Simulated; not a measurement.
# Charge state −2 of Al_N in AlN (F-43m), part 2 of 2

How does the lattice of AlN (F-43m) respond to Al_N at charge −2, and which states lie at the filling edge? The model is a cell of 54 host atoms with 1 N taken out and 1 Al put in.

Plane-wave PAW DFT, r2SCAN; relaxation and single points of a defect supercell at fixed charge in a uniform background.

So far: Set-up; Relaxation, r2SCAN.

## 3. Levels and charges at this geometry

Level of this step: plane-wave PAW DFT, r2SCAN; single point of a charged defect supercell on the structure relaxed with r2SCAN; PAW set soft_1.

Defect states can disperse in a cell of this size, so the energy is taken again at a 2×2×2 shifted mesh, on the relaxed structure. This run also reports how far each state near the gap is spread, and the spin density at the nuclei.

The sampling is now a 2×2×2 shifted mesh.

Contents of qm2_M2.point/input.yaml:

```yaml
crystal:
  checkpoint: "../qm2_M2.relax.run"
  host: checkpoint
total_charge: -2
basis:
  ecutwfc: 500
  xc_grid: 2
hamiltonian:
  xc: r2scan
  pseudopotentials: { kind: paw, paw: { folder: soft_1 } }
kpoints:
  mp_grid: { grid: [2, 2, 2], shift: [0.5, 0.5, 0.5] }
magnetization:
  spin_polarized: true
  initial_magnetization: 2
  spin_locking: { lock_magnetization: hard }
scf:
  occupations: { method: fermi_dirac, width: 0.01 }
  max_iter: 80
output:
  forces: true
  eigenvalues: true
  charged_corrections:
    epsilon: 4.64
    static_epsilon: 8.51
    defect_position: [0.416667, 0.416667, 0.416667]
  eigenstates: { localisation: true }
  populations: true
  efg: {}
checkpoint:
  read: "../qm2_M2.relax.run"
  write: "../qm2_M2.point.run"
  compress: false
  write_wavefunctions: false
  write_every: 100000
```

The run is started by

```console
> dft run input.yaml --threads 4 --pin off --max-ram 7536MiB --backend cpu --events-out ev --progress --plain --runs-dir out
```

Numbers of over 12 decimals in the logs are rounded to 6 here.

The program printed:

```text
[...]
crystal.checkpoint: the structure is that of <dir>, a `relax` run, at its step 10: its result, under r2scan at a charge of -2 e; 54 atoms read, 0 with a starting moment; crystal.structure_sha256 for this input is
[...]
Crystal: 54 atoms, lattice volume = 563.102 Å³
Basis set: ecut = 500 eV, 14331 PW (Γ), exchange–correlation on 144×144×144 points (8 copies of the dense FFT grid, shifted against one another)
Bands: 163, of which v1, the nominal top of the filled ones, is band 108 counted from 1 (107 counted from 0)
Symmetry: 1 space group operations
[...]
k-points: 4 of 8 (time reversal used)
[...]
Stability of the state it starts from, as read at its close in the collinear treatment: not read, because the mixer in use, unlike msr1, does not test its closes by its own steps (another_mixer); its run was given moments
Starting moments: Σ|m| = 2 μB on 54 of 54 sites; this step starts from the density that it was given
[...]
SCF iter  12: F=-25189.270885 eV  HF=-25189.270885 eV  |F-HF|=2.03e-9  |Δ(HF+E_count)|=   1.95e-8  Δρ=8.79e-7 (↑7.79e-7 ↓8.79e-7)  dr2=1.13e-8  dr2_τ=8.22e-11  dr2_m=3.97e-10  M=2.000 μB ∫|m|=2.254 μB  ethr=1.79e-11  ⟨swp⟩=3.5  Hψ=3281  notcnv=0
SCF 1 converged in 12 iterations: F = -25189.270885 eV  dr2 = 1.13e-8
[...]
this state was not tested for a lower state beside it, because the mixer in use, unlike msr1, does not test its closes by its own steps (another_mixer; see scf.mixing.algorithm and scf.lower_state_search)
SCF converged after 12 iterations
Magnetization: 2.0000 μB (109.0000 up, 107.0000 down)
Absolute magnetization: 2.2662 μB (∫|ρ↑−ρ↓|, with the PAW one-centre terms)
[...]
Per-site moments (μB) at R_I (Å): [(0.00133857, 0.773330), (0.027639, 0.767051), (0.00858458, 0.764139), [... 51 left out ...]
Free energy (F): -25189.270885 eV
[...]
Internal energy: -25189.270885 eV  (E = F + TS)
E sigma→0 (E₀):  -25189.270885 eV
Entropy (-TS):   -0.000000 eV (-0.000 meV/atom)
Fermi energy:    10.515327 (↑ 10.781658, ↓ 10.515327) eV
[...]
--- Forces (eV/Å), atoms counted from 1 ---
  atom   1  Al     0.04447118     0.02162437     0.02257371
  atom   2  N      0.03546092    -0.05255774    -0.05456886
  [... 19 atoms left out ...]
  atom  22  N      0.03626310     0.00800768     0.09275814
  [... 3 atoms left out ...]
  atom  26  N      0.02174497     0.08309784     0.00655227
  atom  27  Al     0.15719970    -0.15740603    -0.15247530
  atom  28  Al    -0.16615377     0.10472939     0.12093244
  atom  29  Al     0.09286840     0.07681450    -0.18039026
  [... 3 atoms left out ...]
  atom  33  Al     0.08376908    -0.18026539     0.07067121
  atom  34  N     -0.14392558    -0.01066553    -0.16781947
  [... 5 atoms left out ...]
  atom  40  N     -0.08132168    -0.08214815     0.06367550
  [... 3 atoms left out ...]
  atom  44  N     -0.08264000     0.06333340    -0.08169737
  atom  45  Al     0.30657305    -0.15122871    -0.16645015
  [... 9 atoms left out ...]
  max |Σ_I F_I| component: 8.64e-3 eV/Å
--- PAW observables at the nuclei: V_zz in 10²¹ V/m², potentials from the cell's mean, atoms counted from 1 ---
  [... 42 lines on atoms farther from the defect left out ...]
  atom  22  N  V_zz =    -2.052342   η = 0.4875   by run symmetry: allowed
            electrostatic potential = -516.958353 V   contact ρ = 1411.328719 e/Å³   contact ρ_s (e/Å³): all electrons +0.163516, valence +0.185909
  [... 6 lines on atoms farther from the defect left out ...]
  atom  26  N  V_zz =    -2.082585   η = 0.4828   by run symmetry: allowed
[...]
atom  27  Al V_zz =    -1.839089   η = 0.5865   by run symmetry: allowed
[...]
atom  28  Al V_zz =    +6.980667   η = 0.0326   by run symmetry: allowed
[...]
atom  29  Al V_zz =    -1.644795   η = 0.4296   by run symmetry: allowed
[...]
atom  33  Al V_zz =    -1.553167   η = 0.4687   by run symmetry: allowed
[...]
atom  34  N  V_zz =    -2.055380   η = 0.4916   by run symmetry: allowed
[...]
atom  40  N  V_zz =    -1.651359   η = 0.5306   by run symmetry: allowed
[...]
atom  44  N  V_zz =    -1.704967   η = 0.5096   by run symmetry: allowed
[...]
atom  45  Al V_zz =    -1.131417   η = 0.8204   by run symmetry: allowed
[...]
--- Charged-cell corrections in eV (Makov–Payne, q = -2.000 e, ε = 4.640 of the electrons, 8.510 with the ions) ---
[...]
E_corr1          = +2.170906  (monopole, q²α_M/2εL)
  F Makov-Payne    = n/a  (the rows are of the electrons' constant alone; dft place-levels tells what screens the charge)
[...]
--- Band table (eV; the first three rows and the last of 8) ---
[...]
[... further k-points left out ...]
--- Löwdin populations: 54 sites ---
  site symbol       q [e]    m [muB]
     0     Al      1.9041     0.0092
     1      N      6.0654     0.0359
  [... 19 atoms left out ...]
    21      N      6.0699     0.0240
  [... 3 atoms left out ...]
    25      N      6.0703     0.0228
    26     Al      2.2090     0.0339
    27     Al      3.5531     0.4937
    28     Al      2.2062     0.0495
  [... 3 atoms left out ...]
    32     Al      2.2031     0.0559
    33      N      6.0695     0.0226
  [... 5 atoms left out ...]
    39      N      6.0643     0.1102
  [... 3 atoms left out ...]
    43      N      6.0656     0.1074
    44     Al      2.2321     0.3003
  [... 9 atoms left out ...]
  spilling = 0.008941 (of n_electrons = 216.000000)
```

Elapsed: 4.1 min, on 4 threads of AMD EPYC 7571, shared host; peak memory 3 GiB; 16 min of CPU time.

Reading the cycles: dr2 is the Hartree energy of the density residual (eV), the measure of convergence; HF is the Harris–Foulkes estimate of the energy, which meets the free energy F at convergence.

Under r2SCAN at a 2×2×2 shifted mesh the largest force component on this structure is 0.31 eV/Å, so it isn't at rest in these settings.

States next to the filling edge at the first k-point, on the run's own zero (eigenstates.tsv). The participation number counts the atoms that a state is spread over, of 54; bands count from 0.

```
spin  band  energy (eV)  occupation  participation  largest share on  share
down   101        6.542        1.00           19.9               N36   0.09
down   102        6.591        1.00           21.5               N36   0.09
down   103        6.613        1.00           21.5               N48   0.09
down   104        6.789        1.00           10.5              Al28   0.25
down   105       10.164        1.00            7.7              Al28   0.29
down   106       10.371        1.00            7.3              Al28   0.30
down   107       11.180        0.00            8.4              Al28   0.28
down   108       11.501        0.00           38.4              Al45   0.07
down   109       11.701        0.00           43.6               Al7   0.05
down   110       11.759        0.00           46.0              Al19   0.04
down   111       12.184        0.00           40.2              Al27   0.07
  up   103        6.577        1.00           21.3               N48   0.10
  up   104        6.580        1.00           19.7               N10   0.11
  up   105        9.732        1.00           10.1              Al28   0.26
  up   106        9.925        1.00           12.3              Al28   0.19
  up   107       10.174        1.00           13.8              Al28   0.16
  up   108       10.256        1.00            7.1              Al28   0.30
  up   109       11.561        0.00           41.7              Al27   0.04
  up   110       11.722        0.00           45.5              Al19   0.05
  up   111       12.023        0.00           40.7              Al27   0.07
  up   112       12.296        0.00           47.4              Al29   0.04
  up   113       12.539        0.00           42.1              Al29   0.05
```

Under r2SCAN at the first k-point of a 2×2×2 shifted mesh, the highest filled state is spin down, spread over 7 of 54 atoms, and the lowest empty one, 0.81 eV above it, is spin down, spread over 8 of 54 atoms.

Löwdin populations of the atoms near the centre, and their excess over far atoms of the same element, which can also hold differences between inequivalent host sites (the log counts sites from 0):

```csv
atom,distance from the centre (Å),electrons,excess
Al28,0.13,3.553,1.630
Al27,2.16,2.209,0.286
Al33,2.16,2.203,0.280
Al29,2.17,2.206,0.283
Al45,2.39,2.232,0.309
N40,3.16,6.064,0.001
N44,3.16,6.066,0.002
N26,3.17,6.070,0.007
```

The largest moments in the atoms' spheres: Al28 0.13, N40 0.09, N44 0.08, Al45 0.06, N46 0.04, N16 0.03 μB.

Isotropic hyperfine couplings from the contact spin densities (Fermi contact term with core polarisation, no dipolar part), the largest:

| atom | isotope | distance from the centre (Å) | contact spin density (e/Å³) | A (MHz) |
| --- | --- | --- | --- | --- |
| Al45 | 27Al | 2.39 | 2.00 | 172.4 |
| Al33 | 27Al | 2.16 | 0.542 | 46.8 |
| Al28 | 27Al | 0.13 | 0.478 | 41.3 |
| Al29 | 27Al | 2.17 | 0.471 | 40.7 |
| N40 | 14N | 3.16 | 0.917 | 22.0 |
| N44 | 14N | 3.16 | 0.893 | 21.4 |
| Al27 | 27Al | 2.16 | 0.177 | 15.3 |
| N46 | 14N | 3.20 | 0.591 | 14.1 |
| N8 | 14N | 5.32 | 0.375 | 9.0 |
| N4 | 14N | 5.32 | 0.373 | 8.9 |

From the caveats of place-levels on the r2SCAN run of this state at a 2×2×2 shifted mesh, each cut to its opening words:

- charge −2 (2 μB): it parts from the run at its places by a charge that spreads by about 2.3 Å along one vector (1.3 Å or more is wide), by its potential at epsilon 4.64, taken [...]
- charge −2 (2 μB): its alignment with the host at atomic sites is doubtful: the mean over the far sites moves by +0.3090 eV from their farther parts to their nearer, more than [...]
- charge −2 (2 μB): the host's ions (past the first shell or, of a walk that freed a part, those that it held) aren't shown at rest: they stand up to 0.135 Å off their sites, 1.88 [...]
- charge −2 (2 μB): flagged: stability check not made

## 4. Outcome

```yaml
charge: −2
total_moment: 2.00 μB, locked in the input
energy_over_the_lowest_state_of_this_charge_uncorrected: 0.28 eV
energy_gained_in_the_first_finished_relaxation_of_this_state_as_set_up: 7.78 eV, from the randomly displaced start
largest_displacement_from_the_ideal_sites: 0.51 Å
neighbours_of_al28: Al 2.21, Al 2.21, Al 2.21, Al 2.26, N 3.05, N 3.06, N 3.10 Å
move_of_al28_off_its_site: 0.14 Å
highest_filled_state_at_the_first_k_point: spin down, spread over 7 of 54 atoms
lowest_empty_state_at_the_first_k_point: 0.81 eV above it, spin down, spread over 8 of 54 atoms
```

In words: At charge −2 the cell relaxes by 7.78 eV from its start (a figure that depends in part on that start) in its first finished relaxation; after the last one (r2SCAN) atoms stand up to 0.51 Å from the ideal sites; at the first k-point the highest filled state is spread over 7 of 54 atoms and the lowest empty one lies 0.81 eV above it. place-levels (r2SCAN) holds charge −2 at 0 μB (lowest) and 2 μB (0.18 eV over the lowest), and puts (−1/−2) at 4.15 eV (with band filling) above the valence top, with a gap of 3.92 eV. Another run of this charge, with another spin or start, lies 0.28 eV lower under r2SCAN at a 2×2×2 shifted mesh, so this is not the ground state. The energy fell by 7.776 eV from the randomly displaced start; against the sites as typed, Al45 ends farthest off, by 0.51 Å, once the mean shift is taken out. Under r2SCAN the spin or a carrier reads as spread out; as far as it is, those hyperfine couplings shrink as the cell grows and aren't those of a centre alone. What this leaves open: r2SCAN makes the gap too small and tends to spread out bound carriers; force components of up to 0.31 eV/Å remain in a run at the final settings.

[Logs are printed without paths, hosts, clocks, repeated set-up lines and the standing remarks that a program may print on its own settings, such as how far it seeks lower states.]

[Hosts, paths, dates, database ids (printed as entryN), source tags and the programs' standing remarks are cut or masked in the printed files.]

[A defect's name tells the site on which it was built; relaxed atoms can leave that site.]

[For some hosts the program warned that the k-mesh of the response run may be too coarse for force constants and the static dielectric constant; such warnings are not shown here.]
